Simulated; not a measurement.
# CO2 (Pa-3): G0W0 levels on several kinds of atomic data

Wanted: the error that frozen cores and pseudisation leave in GW for CO2 (Pa-3).

Program: an electronic-structure code. Level of theory: G0W0 on PBE, plane waves, several kinds of atomic data. Results are calculated unless marked as measured.

## 1. Starting point

The structure is cubic, space group Pa-3 (No. 205). Conventional cell: a = 5.497 Å, b = 5.497 Å, c = 5.497 Å, α = 90.00°, β = 90.00°, γ = 90.00°. Nearest to C lie 2 O at 1.17 Å. O has 1 C at 1.17 Å nearest. Farther neighbours and most contacts between anions are not listed.

The cell and positions are those that the Materials Project relaxed with its own functionals (PBE, PBE+U or r2SCAN), kept fixed.

## 2. PAW set soft_1 data

Now the one-shot GW correction: screening in the RPA, then the self-energy of the levels asked for. This step takes PAW set soft_1 files.

This step: G0W0 on PBE, plane waves, PAW; PAW set soft_1.

input.yaml reads:

```yaml
crystal:
  lattice:
    - [5.49707328, 0.0, 0.0]
    - [0.0, 5.49707328, 0.0]
    - [0.0, 0.0, 5.49707328]
  atoms:
    - { symbol: C, position: [0.0, 0.0, 0.0] }
    - { symbol: C, position: [0.5, 0.0, 0.5] }
    - { symbol: C, position: [0.5, 0.5, 0.0] }
    - { symbol: C, position: [0.0, 0.5, 0.5] }
    - { symbol: O, position: [0.12253698, 0.12253698, 0.12253698] }
    - { symbol: O, position: [0.37746302, 0.87746302, 0.62253698] }
    - { symbol: O, position: [0.62253698, 0.37746302, 0.87746302] }
    - { symbol: O, position: [0.87746302, 0.62253698, 0.37746302] }
    - { symbol: O, position: [0.87746302, 0.87746302, 0.87746302] }
    - { symbol: O, position: [0.62253698, 0.12253698, 0.37746302] }
    - { symbol: O, position: [0.37746302, 0.62253698, 0.12253698] }
    - { symbol: O, position: [0.12253698, 0.37746302, 0.62253698] }
kpoints:
  mp_grid: { grid: [2, 2, 2] }
hamiltonian:
  xc: pbe
  pseudopotentials: { kind: paw, paw: { folder: soft_1 } }
scf:
  occupations: { method: fixed }
gw:
  n_empty_bands: 692
  ecut_chi: 150.0
  qp_bands: [v6, c3]
  qp_kpoints: [[0, 0, 0]]
  screening: { model: contour_deformation }
```

On the command line:

```bash
dft run input.yaml --threads 2 --pin off --max-ram 73728MiB --backend cuda --events-out ev --progress --plain --runs-dir out --devices 1 --max-vram 13GiB
```

Numbers of over 12 decimals in the logs are rounded to 6 here.

What it wrote:

```text
GPUs: using 1 of 1 available (devices: 1).
Engine: dft, x86_64-unknown-linux-gnu
Pseudopotentials: kind: paw
Pseudopotential: C, paw, valence charge 4, recommended cutoff 420 eV (normal), soft_1/C.paw
Pseudopotential: O, paw, valence charge 6, recommended cutoff 420 eV (normal), soft_1/O.paw
Functional definition: PBE
  parameter kappa = 0.804
  parameter beta = 0.066725
  exchange = pbe_x(kappa = kappa, mu = beta*pi^2/3)
  correlation = pbe_c(beta = beta)
device memory: the entry about to start is reckoned to put 1.7 GiB on a device that reports 35.2 GiB free (of which the cap on the GPU budget leaves the run 13.0 GiB)
GPU FFT provider: cuFFT
GPU libraries: cuBLAS 13.8.2, cuFFT 12.4.0, cuSOLVER 12.3.4
Crystal: 12 atoms, lattice volume = 166.110 Å³
Basis set: ecut = 420 eV, 3239 PW (Γ)
Bands: 44, of which v1, the nominal top of the filled ones, is band 32 counted from 1 (31 counted from 0)
Symmetry: 24 space group operations
Space group: Pa-3 (ITA 205), of the structure as read, at distance tolerance 5.5e-5 Å
k-points: 4 of 8
Non-local potential: C, projectors of the file, l = 0: 2, l = 1: 2, l = 2: 1
Non-local potential: O, projectors of the file, l = 0: 2, l = 1: 2, l = 2: 1
PAW form: soft (Blöchl's): semilocal exchange-correlation on the pseudo side does not see the compensation charge
PAW one-centre angular grid: C, 110 points (default); XC on 64 Gauss nodes
PAW one-centre angular grid: O, 110 points (default); XC on 64 Gauss nodes
Initial density: superposition of atomic densities (chi_scale 0.1, normalization cell, long waves kept (reshape's long-wave potential 0.02 eV rms))
Initial wavefunctions: pseudopotential atomic-orbital guess
GPU buffer pool allocated for 64000 grid points (all kernels)
GPU transforms: local potential and band sums: pruned to the plane-wave sphere, on 40×40×40
Functional: x = pbe(κ = 0.804, μ = 0.219515), c = pbe(β = 0.066725)
SCF iter   1: F=—  HF=-5543.038948 eV  |F-HF|=—  |Δ(HF+E_count)|=         —  Δρ=1.00e-1  dr2=1.20e1  ethr=3.10e-3  ⟨swp⟩=4.2  Hψ=617  notcnv=0  defer=21
preconditioner: auto → Resta (q_TF=auto, 2.327 Å⁻¹)  ε∞=2.9  [insulator: Δε(μ)=7.892 eV  Ē_g=16.635 eV  n_scr=32 (ndim 8)  ℏωp=23.0 eV  f_vac=0.064  ε∞_Penn≈2.9]
SCF iter   2: F=—  HF=-5539.931956 eV  |F-HF|=—  |Δ(HF+E_count)|=    3.11e0  Δρ=4.22e-2  dr2=1.60e0  ethr=3.10e-3  ⟨swp⟩=3.0  Hψ=378  notcnv=0  defer=27
SCF iter   3: F=—  HF=-5539.569099 eV  |F-HF|=—  |Δ(HF+E_count)|=   3.63e-1  Δρ=1.69e-2  dr2=3.48e-1  ethr=2.50e-3  ⟨swp⟩=2.2  Hψ=273  notcnv=0  defer=26
SCF iter   4: F=—  HF=-5539.514932 eV  |F-HF|=—  |Δ(HF+E_count)|=   5.42e-2  Δρ=4.24e-3  dr2=1.35e-2  ethr=5.43e-4  ⟨swp⟩=2.2  Hψ=302  notcnv=0  defer=34
SCF iter   5: F=—  HF=-5539.521513 eV  |F-HF|=—  |Δ(HF+E_count)|=   6.58e-3  Δρ=5.36e-4  dr2=4.92e-4  ethr=2.11e-5  ⟨swp⟩=2.5  Hψ=275  notcnv=0  defer=36
SCF iter   6: F=—  HF=-5539.521749 eV  |F-HF|=—  |Δ(HF+E_count)|=   2.35e-4  Δρ=2.13e-4  dr2=4.97e-5  ethr=7.68e-7  ⟨swp⟩=2.0  Hψ=295  notcnv=0  defer=34
SCF iter   7: F=—  HF=-5539.521743 eV  |F-HF|=—  |Δ(HF+E_count)|=   5.63e-6  Δρ=4.16e-5  dr2=2.00e-6  ethr=7.77e-8  ⟨swp⟩=2.0  Hψ=261  notcnv=0  defer=23
SCF iter   8: F=-5539.521743 eV  HF=-5539.521743 eV  |F-HF|=4.72e-9  |Δ(HF+E_count)|=   1.37e-7  Δρ=5.57e-6  dr2=3.36e-8  ethr=1.56e-10  ⟨swp⟩=9.2  Hψ=870  notcnv=0
SCF 1 converged in 8 iterations: F = -5539.521743 eV  dr2 = 3.36e-8
[...]
device memory: the entry about to start is reckoned to put 2.1 GiB on a device that reports 37.1 GiB free (of which the cap on the GPU budget leaves the run 13.0 GiB)
NSCF: frozen V_eff on 4 k-points
[...]
device memory: the entry about to start is reckoned to put 4.1 GiB on a device that reports 35.1 GiB free (of which the cap on the GPU budget leaves the run 13.0 GiB)
NSCF: frozen V_eff on 4 k-points
G₀W₀ screening: q 1/4
[... further progress lines ...]
SCF converged after 8 iterations
Free energy (F): -5539.521743 eV
Harris-Foulkes:  -5539.521743 eV  (|F-HF|=4.72e-9)
Internal energy: -5539.521743 eV  (E = F + TS)
E sigma→0 (E₀):  -5539.521743 eV
Fermi energy:    -1.652434 eV
--- Per-component energies (eV) ---
  E_band       = -568.666331
  E_kinetic    = 1681.072949
  E_local      = -4595.341505  (includes V_loc(G=0)·N_el)
  E_nonlocal   = 519.619979
  E_hartree    = 1573.012233
  E_xc         = -744.552333
  E_vxc        = -939.597522  (∫ρ·V_xc dr)
  E_paw        = -1703.663353  (= ΣΔE_a)
  E_vpaw       = -380.462503  (= ΣTr[D̂ρ^β])
  E_aug_tail   = 0.006180  (compensation charges beyond the density's cutoff)
  E_ewald      = -2269.675893
  E_smearing   = -0.000000  (= −TS)
  E_closure    = -0.000000  (closes the sum)
  Σ components = -5539.521743   (vs F -5539.521743, Δ=0.00e0)
--- Band table (eV) ---
  k-point 0: bands = [... 28 lower, -1.8780, -1.8780, -1.6524, -1.6524, 5.2187, 6.3073, 6.3073, 6.3073, ... 8 higher]
  k-point 1: bands = [... 28 lower, -1.9944, -1.9944, -1.7345, -1.7345, 6.2460, 6.2460, 6.5003, 6.5003, ... 8 higher]
  k-point 2: bands = [... 28 lower, -1.9627, -1.9627, -1.9627, -1.9627, 6.2455, 6.2455, 6.2455, 6.2455, ... 8 higher]
  k-point 3: bands = [... 28 lower, -2.0138, -2.0138, -2.0138, -2.0138, 6.2345, 6.2345, 6.2345, 6.2345, ... 8 higher]
--- G₀W₀: contour deformation, 5 samples at zero and on the imaginary axis and 0 off it, 8 q-points, 692 empty bands' worth ---
  eigenvalues of the whole cell's RPA ε∞ on this k-mesh (on a slab, of 1 + 4πα/V) = 1.9452, 1.9452, 1.9452; static W/v taken at q = 0 is 0.514084
  bands read: the sum over 724 bands ends inside a degenerate multiplet in 1 slot, whose members it reads at an even weight; the widest, k=0: bands 724 to 726 (counted from 1) at 1/3 each
    ik  band        ε_KS         Σx   Σc(E_QP)       V_xc       Z   E_QP_lin       E_QP  E_QP is
     0    27     -2.5157   -24.7832     3.2820   -19.1212  0.8149    -4.9433    -4.8957  root
     0    28     -1.8780   -25.8760     3.2178   -20.4142  0.8140    -4.1606    -4.1219  root
     0    29     -1.8780   -25.8760     3.2178   -20.4142  0.8140    -4.1606    -4.1219  root
     0    30     -1.8780   -25.8760     3.2178   -20.4142  0.8140    -4.1606    -4.1219  root
     0    31     -1.6524   -26.2247     3.1899   -20.8407  0.8137    -3.8823    -3.8463  root
     0    32     -1.6524   -26.2247     3.1899   -20.8407  0.8137    -3.8823    -3.8463  root
     0    33      5.2187    -6.4686    -3.3097   -11.2590  0.8778     6.7103     6.6994  root
     0    34      6.3073   -11.0059    -3.4427   -17.3055  0.8384     9.2135     9.1642  root
     0    35      6.3073   -11.0059    -3.4427   -17.3055  0.8384     9.2135     9.1642  root
```

Run time: 9.5 s. Hardware: 1 × NVIDIA H100 80GB HBM3 (shared by 6 runs) with 2 threads of AMD EPYC 7R13 (Zen 3), shared host; peak memory 1.3 GiB; 9.6 s of CPU time.

In the SCF lines HF is the Harris–Foulkes energy and dr2 the Hartree energy of the density residual, in eV; the loop may stop once dr2 is under the threshold and the program's other checks hold. Hψ counts applications of the Hamiltonian.

This step gave:

```yaml
bands_summed: 724
rpa_eps_infinity_on_this_mesh_eigenvalues: 1.945, 1.945, 1.945
plane_waves_in_the_screening_matrix: 739
q_points_in_the_mesh: 8
least_direct_g0w0_gap_on_the_computed_points: 10.55 eV
```

## 3. Hard PAW data

This step: G0W0 on PBE, plane waves, PAW.

Edit input.yaml of step 2 so:

```diff
@@ -22,3 +22,3 @@
   xc: pbe
-  pseudopotentials: { kind: paw, paw: { folder: soft_1 } }
+  pseudopotentials: { kind: paw, source: dft }
 scf:
```

What it wrote:

```text
GPUs: using 1 of 1 available (devices: 1).
[...]
GPU FFT provider: cuFFT
GPU libraries: cuBLAS 13.8.2, cuFFT 12.4.0, cuSOLVER 12.3.4
Crystal: 12 atoms, lattice volume = 166.110 Å³
Basis set: ecut = 930 eV, 10779 PW (Γ)
Bands: 44, of which v1, the nominal top of the filled ones, is band 32 counted from 1 (31 counted from 0)
[... 1 set-up line left out ...]
[...]
k-points: 4 of 8
[...]
GPU buffer pool allocated for 262144 grid points (all kernels)
[...]
SCF iter   1: F=—  HF=-5543.698144 eV  |F-HF|=—  |Δ(HF+E_count)|=         —  Δρ=1.05e-1  dr2=1.24e1  ethr=3.10e-3  ⟨swp⟩=4.0  Hψ=748  notcnv=0  defer=32
[...]
SCF iter   8: F=-5539.529670 eV  HF=-5539.529670 eV  |F-HF|=2.31e-8  |Δ(HF+E_count)|=   6.69e-7  Δρ=2.03e-6  dr2=7.03e-9  ethr=1.56e-10  ⟨swp⟩=11.2  Hψ=782  notcnv=0
SCF 1 converged in 8 iterations: F = -5539.529670 eV  dr2 = 7.03e-9
[...]
NSCF: frozen V_eff on 4 k-points
[...]
G₀W₀ screening: q 1/4
[... further progress lines ...]
SCF converged after 8 iterations
Free energy (F): -5539.529670 eV
[...]
Internal energy: -5539.529670 eV  (E = F + TS)
E sigma→0 (E₀):  -5539.529670 eV
Fermi energy:    -1.644822 eV
[...]
--- Band table (eV) ---
  k-point 0: bands = [... 28 lower, -1.8704, -1.8704, -1.6448, -1.6448, 5.2287, 6.3424, 6.3424, 6.3424, ... 8 higher]
  k-point 1: bands = [... 28 lower, -1.9866, -1.9866, -1.7269, -1.7269, 6.2799, 6.2799, 6.5355, 6.5355, ... 8 higher]
  k-point 2: bands = [... 28 lower, -1.9548, -1.9548, -1.9548, -1.9548, 6.2781, 6.2781, 6.2781, 6.2781, ... 8 higher]
  k-point 3: bands = [... 28 lower, -2.0063, -2.0063, -2.0063, -2.0063, 6.2690, 6.2690, 6.2690, 6.2690, ... 8 higher]
[...]
0    27     -2.5078   -24.7798     3.2479   -19.1128  0.8149    -4.9761    -4.9269  root
     0    28     -1.8704   -25.8701     3.1794   -20.4040  0.8140    -4.1973    -4.1570  root
     0    29     -1.8704   -25.8701     3.1794   -20.4040  0.8140    -4.1973    -4.1570  root
     0    30     -1.8704   -25.8701     3.1794   -20.4040  0.8140    -4.1973    -4.1570  root
     0    31     -1.6448   -26.2186     3.1499   -20.8309  0.8137    -3.9200    -3.8825  root
     0    32     -1.6448   -26.2186     3.1499   -20.8309  0.8137    -3.9200    -3.8825  root
     0    33      5.2287    -6.4620    -3.3112   -11.2559  0.8780     6.7224     6.7115  root
     0    34      6.3424   -10.9767    -3.4673   -17.2586  0.8386     9.2046     9.1570  root
     0    35      6.3424   -10.9767    -3.4673   -17.2586  0.8386     9.2046     9.1570  root
```

Run time: 13 s. Hardware: 1 × NVIDIA H100 80GB HBM3 (shared by 6 runs) with 2 threads; peak memory 1.9 GiB; 17 s of CPU time.

This step gave:

| Quantity | Value |
| --- | --- |
| bands summed | 724 |
| RPA ε∞ on this mesh (eigenvalues) | 1.945, 1.945, 1.945 |
| plane waves in the screening matrix | 739 |
| q-points in the mesh | 8 |
| least direct G0W0 gap on the computed points | 10.59 eV |

## 4. Norm-conserving data

This step: G0W0 on PBE, plane waves, norm-conserving pseudopotentials.

Edit input.yaml of step 3 so:

```diff
@@ -22,3 +22,3 @@
   xc: pbe
-  pseudopotentials: { kind: paw, source: dft }
+  pseudopotentials: { kind: nc }
 scf:
```

What it wrote:

```text
GPUs: using 1 of 1 available (devices: 1).
[...]
GPU FFT provider: cuFFT
GPU libraries: cuBLAS 13.8.2, cuFFT 12.4.0, cuSOLVER 12.3.4
Crystal: 12 atoms, lattice volume = 166.110 Å³
Basis set: ecut = 1240 eV, 16519 PW (Γ)
Bands: 44, of which v1, the nominal top of the filled ones, is band 32 counted from 1 (31 counted from 0)
[... 1 set-up line left out ...]
[...]
k-points: 4 of 8
[...]
0    30     -1.8843   -25.8852     3.1916   -20.4090  0.8138    -4.2092    -4.1689  root
     0    31     -1.6596   -26.2324     3.1624   -20.8341  0.8136    -3.9329    -3.8954  root
     0    32     -1.6596   -26.2324     3.1624   -20.8341  0.8136    -3.9329    -3.8954  root
     0    33      5.2079    -6.5039    -3.3162   -11.3013  0.8776     6.7000     6.6891  root
     0    34      6.3231   -10.9807    -3.4657   -17.2647  0.8384     9.1892     9.1414  root
     0    35      6.3231   -10.9807    -3.4657   -17.2647  0.8384     9.1892     9.1414  root
[key lines of the parts left out:]
SCF converged after 8 iterations
Free energy (F): -4366.133678 eV
Fermi energy:    -1.659568 eV
```

Elapsed: 15 s, on 1 × NVIDIA H100 80GB HBM3 (shared by 6 runs) with 2 threads; peak memory 2.2 GiB.

Numbers from this step:

- bands summed: 724
- RPA ε∞ on this mesh (eigenvalues): 1.946, 1.946, 1.946
- plane waves in the screening matrix: 739
- least direct G0W0 gap on the computed points: 10.58 eV

## 5. All-electron data

This step: G0W0 on PBE, plane waves, all-electron datasets made for the crystal.

Edit input.yaml of step 4 so:

```diff
@@ -22,3 +22,3 @@
   xc: pbe
-  pseudopotentials: { kind: nc }
+  pseudopotentials: { kind: all_electron }
 scf:
```

What it wrote:

```text
GPUs: using 1 of 1 available (devices: 1).
[...]
GPU FFT provider: cuFFT
GPU libraries: cuBLAS 13.8.2, cuFFT 12.4.0, cuSOLVER 12.3.4
Crystal: 12 atoms, lattice volume = 166.110 Å³
Basis set: ecut = 2640 eV, 51219 PW (Γ), exchange–correlation on 192×192×192 points (8 copies of the dense FFT grid, shifted against one another)
Bands: 56, of which v1, the nominal top of the filled ones, is band 44 counted from 1 (43 counted from 0)
[...]
0    42     -1.7167   -25.8661     3.1786   -20.3984  0.8140    -4.0463    -4.0059  root
     0    43     -1.4911   -26.2145     3.1490   -20.8251  0.8138    -3.7690    -3.7314  root
     0    44     -1.4911   -26.2145     3.1490   -20.8251  0.8138    -3.7690    -3.7314  root
     0    45      5.3863    -6.4581    -3.3109   -11.2406  0.8781     6.8687     6.8579  root
     0    46      6.4919   -10.9718    -3.4754   -17.2549  0.8387     9.3470     9.2996  root
     0    47      6.4919   -10.9718    -3.4754   -17.2549  0.8387     9.3470     9.2996  root
[key lines of the parts left out:]
SCF converged after 8 iterations
Free energy (F): -20530.770978 eV
Fermi energy:    -1.491131 eV
```

It took 27 s on 1 × NVIDIA H100 80GB HBM3 (shared by 6 runs) with 2 threads; peak memory 5 GiB; 29 s of CPU time.

Numbers from this step:

- bands summed: 736
- RPA ε∞ on this mesh (eigenvalues): 1.945, 1.945, 1.945
- plane waves in the screening matrix: 739
- least direct G0W0 gap on the computed points: 10.59 eV

## 6. The levels at Γ

PBE levels at Γ, in eV from the top filled level at Γ, which need not be the valence top:

```tsv
band	PAW set soft_1	hard PAW	norm-conserving	all-electron
v6	-0.863	-0.863	-0.861	-0.863
v5	-0.226	-0.226	-0.225	-0.226
v4	-0.226	-0.226	-0.225	-0.226
v3	-0.226	-0.226	-0.225	-0.226
v2	0.000	0.000	0.000	0.000
v1	0.000	0.000	0.000	0.000
c1	6.871	6.873	6.868	6.877
c2	7.960	7.987	7.983	7.983
c3	7.960	7.987	7.983	7.983
```

G0W0 levels at Γ, in eV from the top filled level at Γ, which need not be the valence top:

```tsv
band	PAW set soft_1	hard PAW	norm-conserving	all-electron
v6	-1.049	-1.044	-1.042	-1.044
v5	-0.276	-0.275	-0.273	-0.274
v4	-0.276	-0.275	-0.273	-0.274
v3	-0.276	-0.275	-0.273	-0.274
v2	0.000	0.000	0.000	0.000
v1	0.000	0.000	0.000	0.000
c1	10.546	10.594	10.585	10.589
c2	13.010	13.040	13.037	13.031
c3	13.010	13.040	13.037	13.031
```

Times are wall times on 1 × NVIDIA H100 80GB HBM3 (shared by 6 runs) with 2 threads of AMD EPYC 7R13 (Zen 3), shared host, good to a factor of about two.

```tsv
data	cutoff (eV)	plane waves	electrons	time	host memory (GiB)
PAW set soft_1	420	3239	64.0	9.5 s	1.3
hard PAW	930	10779	64.0	13 s	1.9
norm-conserving	1240	16519	64.0	15 s	2.2
all-electron	2640	51219	88.0	27 s	5.0
```

## 7. What came out

```json
{
 "PAW set soft_1": "direct gap at Γ 10.55 eV (start 6.87 eV)",
 "hard PAW": "direct gap at Γ 10.59 eV (start 6.87 eV)",
 "norm-conserving": "direct gap at Γ 10.58 eV (start 6.87 eV)",
 "all-electron": "direct gap at Γ 10.59 eV (start 6.88 eV)",
 "settings": "2×2×2 mesh, 692 empty bands, screening to 150 eV"
}
```

**Reading.** Against the all-electron run, the direct G0W0 gap at Γ differs by −0.04 eV (PAW set soft_1), +0.005 eV (hard PAW) and −0.005 eV (norm-conserving), and the starting gap by −0.01, −0.004 and −0.01 eV. The largest difference in any level is −0.04 eV, for c1 on PAW set soft_1 data. All runs share mesh, empty bands and screening cutoff, which are modest; harder data converge more slowly in bands, so part of the differences is basis error.

[Paths, hosts, dates, memory and timing lines, banners, echoed tables and standing remarks are left out of the program output.]

[Logs are printed without paths, hosts, clocks, repeated set-up lines and the standing remarks that a program may print on its own settings, such as how far it seeks lower states.]

[Runs of the session that timed out or met a known fault of the program may be left out.]

[Cells called generated may have been cut or substituted from an entry of the Crystallography Open Database or the Materials Project.]

[Hosts, paths, dates, database ids (printed as entryN), source tags and the programs' standing remarks are cut or masked in the printed files.]
